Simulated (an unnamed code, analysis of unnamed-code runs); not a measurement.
# A defect in a sheet: V_Al-H2 in monolayer AlClO

Question: what does V_Al-H2 cost in monolayer AlClO, which spin state does it take, and where do its states lie against the vacuum level? Model: a cell of 96 host atoms with 1 Al taken out and 2 H put in, with vacuum above and below.

Program: the unnamed code. Level of theory: plane-wave PAW DFT, PBEsol; supercells relaxed in a periodic cell with vacuum, the primitive cell and the final single points with the Coulomb interaction cut along the normal. Results are calculated unless marked as measured.

## Step 1: Set-up

The cell holds 97 atoms: 31 Al, 32 Cl, 32 O and 2 H. Cell: a = 14.550 Å, b = 12.555 Å, c = 37.000 Å, α = 90.0°, β = 90.0°, γ = 90.0°. It derives from AlClO (AlClO monolayer (from Pmmn)), repeated 4×4×1. Vacuum lies along c. Nearest the centre at fractional (0.500, 0.500, 0.515): H97 at 0.82 Å, H96 at 0.82 Å, O65 at 1.82 Å, O60 at 1.82 Å, O64 at 1.82 Å, O41 at 1.82 Å, Cl39 at 2.51 Å, Cl33 at 2.51 Å.

The cell's shortest repeat is 12.6 Å.

## Step 2: The perfect sheet

One layer is cut from the bulk crystal and relaxed, atoms and in-plane cell, with the Coulomb interaction cut along the normal so that the layer doesn't feel its images.

Contents of cell/input.yaml:

```yaml
crystal:
  lattice:
    - [3.62, 0.0, 0.0]
    - [0.0, 3.61, 0.0]
    - [0.0, 0.0, 28.602]
  atoms:
    - { symbol: Al, position: [0.0, 0.0, 0.5187714] }
    - { symbol: Al, position: [0.5, 0.5, 0.4812286] }
    - { symbol: Cl, position: [1.0, 0.5, 0.5804489] }
    - { symbol: Cl, position: [0.5, 0.0, 0.4195511] }
    - { symbol: O, position: [0.5, 0.0, 0.5160898] }
    - { symbol: O, position: [0.0, 0.5, 0.4839102] }
  periodic: [true, true, false]
basis:
  ecutwfc: 420
  xc_grid: 2
hamiltonian:
  xc: pbesol
kpoints:
  mp_grid: { grid: [9, 9, 1] }
scf:
  occupations: { method: fermi_dirac, width: 0.02 }
  max_iter: 60
relax:
  f_tol: 0.005
  max_steps: 60
  cell: {}
output:
  forces: true
checkpoint:
  write: "../cell.run"
  compress: false
  write_wavefunctions: false
  write_every: 100000
```

On the command line:

```console
> dft run input.yaml --threads 4 --pin off --max-ram 10362MiB --backend cpu --events-out ev --progress --plain --runs-dir out
```

Numbers of over 12 decimals in the logs are rounded to 6 here.

Output:

```text
[... repeated set-up lines and file paths are left out, and long positions are rounded to six places ...]
Warning: crystal.periodic: the lattice vector that does not repeat stood 0.000° off the slab's normal, 28.602 Å along it as the deck builds it. [...]
crystal.periodic: the lattice vector that does not repeat stood 0.000° off the slab's normal, 28.602 Å along it as the deck builds it. [...]
Engine: dft, aarch64-unknown-linux-gnu
Pseudopotentials: kind: paw
Pseudopotential: Al, paw, valence charge 3, recommended cutoff 420 eV (normal), Al.paw
Pseudopotential: Cl, paw, valence charge 7, recommended cutoff 420 eV (normal), Cl.paw
Pseudopotential: O, paw, valence charge 6, recommended cutoff 420 eV (normal), O.paw
Functional definition: PBEsol
  exchange = pbesol_x
  correlation = pbesol_c
Crystal: 6 atoms, lattice volume = 431.303 Å³
Basis set: ecut = 420 eV, 8395 PW (Γ), exchange–correlation on 50×50×450 points (8 copies of the dense FFT grid, shifted against one another)
Bands: 22, of which v1, the nominal top of the filled ones, is band 16 counted from 1 (15 counted from 0)
Symmetry: 8 space group operations
Space group: Pmmn (ITA 59), of the structure as read, at distance tolerance 7.6e-5 Å
k-points: 25 of 81
Non-local potential: Al, projectors of the file, l = 0: 2, l = 1: 2, l = 2: 1
Non-local potential: Cl, projectors of the file, l = 0: 2, l = 1: 2, l = 2: 2
Non-local potential: O, projectors of the file, l = 0: 2, l = 1: 2, l = 2: 1
PAW form: soft (Blöchl's): semilocal exchange-correlation on the pseudo side does not see the compensation charge
PAW frozen core: Al, regenerated for the run's functional, and the local potential with it (the file was generated under x = pbe(κ = 0.804, μ = 0.219515), c = pbe(β = 0.066725))
PAW frozen core: Cl, regenerated for the run's functional, and the local potential with it (the file was generated under x = pbe(κ = 0.804, μ = 0.219515), c = pbe(β = 0.066725))
PAW frozen core: O, regenerated for the run's functional, and the local potential with it (the file was generated under x = pbe(κ = 0.804, μ = 0.219515), c = pbe(β = 0.066725))
PAW one-centre angular grid: Al, 110 points (default); XC on 64 Gauss nodes
PAW one-centre angular grid: Cl, 110 points (default); XC on 64 Gauss nodes
PAW one-centre angular grid: O, 110 points (default); XC on 64 Gauss nodes
Initial density: superposition of atomic densities (neutral atoms: chi_scale 0, normalization atom), corrected by the library's trained network
Initial wavefunctions: pseudopotential atomic-orbital guess
Functional: x = pbesol(κ = 0.804, μ = 0.123457), c = pbesol(β = 0.046)
[...]
relax step  10: F+E_penalty+E_count = -4301.69236895 eV  Δ(F+E_penalty+E_count) = -2.998e-4 eV  max|allowed force component| = 1.004e-3 eV/Å  Δτ_max = 0.0011 Å  P = -0.004 N/m  Ω = 376.805 Å³  energy of the carried Pulay correction = +2.144e-4 eV  fix = [c, alpha, beta]  reactions: c -0.000 N/m  (5 SCF iters, dr2 threshold 4.60e-8 eV, accepted)
[...]
relax step  11: F+E_penalty+E_count = -4301.69212619 eV  Δ(F+E_penalty+E_count) = +2.428e-4 eV  max|allowed force component| = 1.047e-3 eV/Å  Δτ_max = 0.0000 Å  P = -0.007 N/m  Ω = 376.805 Å³  fix = [c, alpha, beta]  reactions: c -0.000 N/m  stress off target by 8.86e-3 N/m on what of the cell is left free  SCF on the basis re-selected at this cell (its energy is not comparable with the rows above)  (5 SCF iters)
basis re-selected at this cell: Δ(F+E_penalty+E_count) = +2.428e-4 eV, ΔP = -0.003 N/m vs the last step (what re-selecting the basis moved, of the pressure what is left beyond the Pulay correction that the steps carried, after the strain that the cell walked [...]
SCF converged after 5 iterations
Free energy (F): -4301.692126 eV
Harris-Foulkes:  -4301.692126 eV  (|F-HF|=9.73e-11)
Internal energy: -4301.692126 eV  (E = F + TS)
E sigma→0 (E₀):  -4301.692126 eV
Fermi energy:    -4.892779 eV
--- Per-component energies (eV) ---
  E_band       = -436.240639
  E_kinetic    = 731.719814
  E_local      = -51678.401723  (includes V_loc(G=0)·N_el)
  E_nonlocal   = 172.540955
  E_hartree    = 25452.807188
  E_xc         = -440.516795
  E_vxc        = -493.563906  (∫ρ·V_xc dr)
  E_paw        = -2498.522910  (= ΣΔE_a)
  E_vpaw       = -74.154926  (= ΣTr[D̂ρ^β])
  E_aug_tail   = 0.005167  (compensation charges beyond the density's cutoff)
  E_ewald      = 23958.410459
  E_core_change = 0.265718  (= ΣΔE_core)
  E_smearing   = -0.000000  (= −TS)
  E_closure    = 0.000000  (closes the sum)
  Σ components = -4301.692126   (vs F -4301.692126, Δ=0.00e0)
--- Forces (eV/Å), atoms counted from 1 ---
  atom   1  Al     0.00000000     0.00000000    -0.00089890
  atom   2  Al     0.00000000     0.00000000     0.00089890
  atom   3  Cl     0.00000000     0.00000000    -0.00096440
  atom   4  Cl     0.00000000     0.00000000     0.00096440
  atom   5  O      0.00000000     0.00000000     0.00104667
  atom   6  O      0.00000000     0.00000000    -0.00104667
  max |Σ_I F_I| component: 4.04e-28 eV/Å
--- 2D stress c σ (N/m, compression-positive) ---
       -0.005479       0.000000      -0.000000
        0.000000      -0.008856      -0.000000
       -0.000000      -0.000000      -0.000000
  P = ½ c Tr σ = -0.0072 N/m
--- Relaxed structure (9 steps of the walk, 9 accepted, 2 SCFs on fresh bases) ---
  F+E_penalty+E_count = -4301.69212619 eV   max|allowed force component| = 1.047e-3 eV/Å   (the final SCF, on the basis selected at the relaxed cell)
  cell:  # Å, volume = 376.8046 Å³
    - [3.637410, 0, 0]
    - [0, 3.138754, 0]
    - [0, 0, 33.003998]
  atoms:
    - { symbol: Al, position: [-4.390814641038144e-18, 0, 0.458255] }
    - { symbol: Al, position: [0.500000, 0.5, 0.408368] }
    - { symbol: Cl, position: [1.000000, 0.5, 0.509068] }
    - { symbol: Cl, position: [0.500000, 0, 0.357554] }
    - { symbol: O, position: [0.500000, 0, 0.445052] }
    - { symbol: O, position: [-1.114735045703283e-18, 0.5, 0.421570] }
```

Elapsed: 39 s, on 4 threads of Arm Neoverse V1, shared host; peak memory 0.77 GiB.

The in-plane vectors went from 3.620 and 3.610 Å, as in the bulk, to 3.637 and 3.139 Å; the layer is 5.00 Å thick between its outer atoms.

## Step 3: Does the sheet stay flat and symmetric?

The defect-free supercell is relaxed from atoms displaced by 0.08 Å at random. A buckling or a charge-density wave of the sheet itself would otherwise be counted to the defect.

Contents of pristine.relax/input.yaml:

```yaml
crystal:
  lattice:
    - [14.5496407313, 0.0, 0.0]
    - [0.0, 12.5550174961, 0.0]
    - [0.0, 0.0, 17.0]
  atoms:
    - { symbol: Al, position: [0.0, 0.0, 0.548425525] }
    - { symbol: Al, position: [0.125, 0.125, 0.451574475] }
    - { symbol: Cl, position: [0.25, 0.125, 0.6470761808] }
    - { symbol: Cl, position: [0.125, 0.0, 0.3529238192] }
[... 86 atom lines left out ...]
    - { symbol: Al, position: [0.75, 0.75, 0.548425525] }
    - { symbol: Al, position: [0.875, 0.875, 0.451574475] }
    - { symbol: Cl, position: [1.0, 0.875, 0.6470761808] }
    - { symbol: Cl, position: [0.875, 0.75, 0.3529238192] }
    - { symbol: O, position: [0.875, 0.75, 0.5227944836] }
    - { symbol: O, position: [0.75, 0.875, 0.4772055164] }
basis:
  ecutwfc: 420
  xc_grid: 2
hamiltonian:
  xc: pbesol
kpoints:
  mp_grid: { grid: [1, 1, 1] }
scf:
  occupations: { method: fermi_dirac, width: 0.01 }
  max_iter: 60
output:
  forces: true
relax:
  f_tol: 0.015
  max_steps: 100
  random_displacement: { amplitude: 0.08, seed: 9920 }
```

Output:

```text
[...]
Crystal: 96 atoms, lattice volume = 3105.407 Å³
Basis set: ecut = 420 eV, 60649 PW (Γ), exchange–correlation on 200×180×240 points (8 copies of the dense FFT grid, shifted against one another)
Bands: 352, of which v1, the nominal top of the filled ones, is band 256 counted from 1 (255 counted from 0)
Symmetry: 1 space group operations
k-points: 1
[...]
SCF iter   1: F=—  HF=-68822.701292 eV  |F-HF|=—  |Δ(HF+E_count)|=         —  Δρ=6.69e-3  dr2=1.19e0  ethr=1.77e-3  ⟨swp⟩=8.0  Hψ=1896  notcnv=0  defer=60
[...]
SCF iter   7: F=-68822.363719 eV  HF=-68822.363717 eV  |F-HF|=1.85e-6  |Δ(HF+E_count)|=   6.87e-6  Δρ=6.13e-6  dr2=8.38e-7  ethr=1.10e-9  ⟨swp⟩=4.0  Hψ=1107  notcnv=0
SCF 1 converged in 7 iterations: F = -68822.363719 eV  dr2 = 8.38e-7
[...]
- { symbol: O, position: [0.000391, 0.624443, 0.477431] }
    - { symbol: Al, position: [0.000340, 0.749455, 0.548698] }
    - { symbol: Al, position: [0.125402, 0.874471, 0.451940] }
    - { symbol: Cl, position: [0.250322, 0.874478, 0.647394] }
    - { symbol: Cl, position: [0.125467, 0.749464, 0.353331] }
    - { symbol: O, position: [0.125361, 0.749475, 0.523184] }
    - { symbol: O, position: [0.000386, 0.874481, 0.477464] }
[...]
- { symbol: Al, position: [0.750368, 0.499472, 0.548560] }
    - { symbol: Al, position: [0.875390, 0.624465, 0.451775] }
    - { symbol: Cl, position: [1.000212, 0.624466, 0.647281] }
    - { symbol: Cl, position: [0.875393, 0.499484, 0.353154] }
    - { symbol: O, position: [0.875356, 0.499454, 0.522994] }
    - { symbol: O, position: [0.750369, 0.624470, 0.477317] }
    - { symbol: Al, position: [0.750385, 0.749466, 0.548578] }
    - { symbol: Al, position: [0.875414, 0.874474, 0.451788] }
    - { symbol: Cl, position: [1.000233, 0.874484, 0.647297] }
    - { symbol: Cl, position: [0.875454, 0.749498, 0.353174] }
    - { symbol: O, position: [0.875370, 0.749450, 0.523002] }
    - { symbol: O, position: [0.750400, 0.874485, 0.477344] }
[key lines of the parts left out:]
SCF converged after 3 iterations
Free energy (F): -68826.718382 eV
Fermi energy:    0.429803 eV
```

Wall time 92 s (4 threads); peak memory 3.2 GiB; 6 min of CPU time.

At the zone centre alone the symmetric supercell lies within 4 meV an atom of the primitive cell's dense mesh.

It returns to the energy of the symmetric cell, so the symmetric sheet is kept as the host.

## Step 4: Band edges against the vacuum level

With the interaction cut along the normal, the potential far from the sheet is the zero of energy, so band edges and defect states of different cells share one scale, as long as a cell has no dipole along the normal.

Contents of host/input.yaml:

```yaml
crystal:
  lattice:
    - [3.6374101828, 0.0, 0.0]
    - [0.0, 3.138754374, 0.0]
    - [0.0, 0.0, 37.0]
  atoms:
    - { symbol: Al, position: [0.0, 0.0, 0.5222495656] }
    - { symbol: Al, position: [0.5, 0.5, 0.4777504344] }
    - { symbol: Cl, position: [1.0, 0.5, 0.5675755425] }
    - { symbol: Cl, position: [0.5, 0.0, 0.4324244575] }
    - { symbol: O, position: [0.5, 0.0, 0.5104731411] }
    - { symbol: O, position: [0.0, 0.5, 0.4895268589] }
  periodic: [true, true, false]
basis:
  ecutwfc: 420
  xc_grid: 2
hamiltonian:
  xc: pbesol
kpoints:
  mp_grid: { grid: [4, 4, 1] }
  band_path: { path: [VBM, CBM], npoints: 1 }
scf:
  occupations: { method: fixed }
  max_iter: 60
output:
  forces: true
  eigenvalues: true
  write_potential: true
  volumetric_format: npy
```

Output:

```text
[...]
Crystal: 6 atoms, lattice volume = 422.427 Å³
Basis set: ecut = 420 eV, 8125 PW (Γ), exchange–correlation on 50×48×500 points (8 copies of the dense FFT grid, shifted against one another)
Bands: 22, of which v1, the nominal top of the filled ones, is band 16 counted from 1 (15 counted from 0)
Symmetry: 8 space group operations
[...]
k-points: 9 of 16
[...]
SCF iter   1: F=—  HF=-4301.690260 eV  |F-HF|=—  |Δ(HF+E_count)|=         —  Δρ=4.44e-3  dr2=7.10e-2  ethr=1.77e-3  ⟨swp⟩=8.0  Hψ=1258  notcnv=0  defer=36
[...]
SCF iter   7: F=-4301.670039 eV  HF=-4301.670039 eV  |F-HF|=6.98e-9  |Δ(HF+E_count)|=   1.15e-7  Δρ=2.38e-6  dr2=1.56e-8  ethr=3.13e-10  ⟨swp⟩=36.1  Hψ=3162  notcnv=0
SCF 1 converged in 7 iterations: F = -4301.670039 eV  dr2 = 1.56e-8
[...]
NSCF: frozen V_eff on 16 k-points
[...]
WARN: The output density's exchange-correlation potential varies sharply where the density is thin. Do not read a vacuum level from v_tot or v_xc, or from such a field of the output density. [...]
SCF converged after 7 iterations
Free energy (F): -4301.670039 eV
[...]
Internal energy: -4301.670039 eV  (E = F + TS)
E sigma→0 (E₀):  -4301.670039 eV
Fermi energy:    -7.846116 eV
[...]
--- Forces (eV/Å), atoms counted from 1 ---
  atom   1  Al     0.00000000     0.00000000     0.00294478
  atom   2  Al     0.00000000     0.00000000    -0.00294478
  atom   3  Cl     0.00000000     0.00000000    -0.00713716
  atom   4  Cl     0.00000000     0.00000000     0.00713716
  atom   5  O      0.00000000     0.00000000     0.00407355
  atom   6  O      0.00000000     0.00000000    -0.00407355
  max |Σ_I F_I| component: 0.00e0 eV/Å
--- Band table (eV; the first three rows and the last of 9) ---
[...]
[... further k-points left out ...]
  ° read free of the cell's end (the report's vacuum.weakly_bound_levels)
```

Run time: 7.3 s. Hardware: 4 threads; peak memory 0.69 GiB.

The band edges were searched for over the zone, on the density of this mesh. The valence top lies 7.84 eV and the conduction bottom 1.95 eV below the vacuum level: a gap of 5.89 eV.

(Continued in part 2 of 3.)

[Logs are printed without paths, hosts, clocks, repeated set-up lines and the standing remarks that a program may print on its own settings, such as how far it seeks lower states.]

[Hosts, paths, dates, database ids (printed as entryN), source tags and the programs' standing remarks are cut or masked in the printed files.]

[Maps of the electrostatic potential energy from the unnamed code leave out the sawtooth potential of an applied field or a dipole correction, so their vacuum need not be flat.]
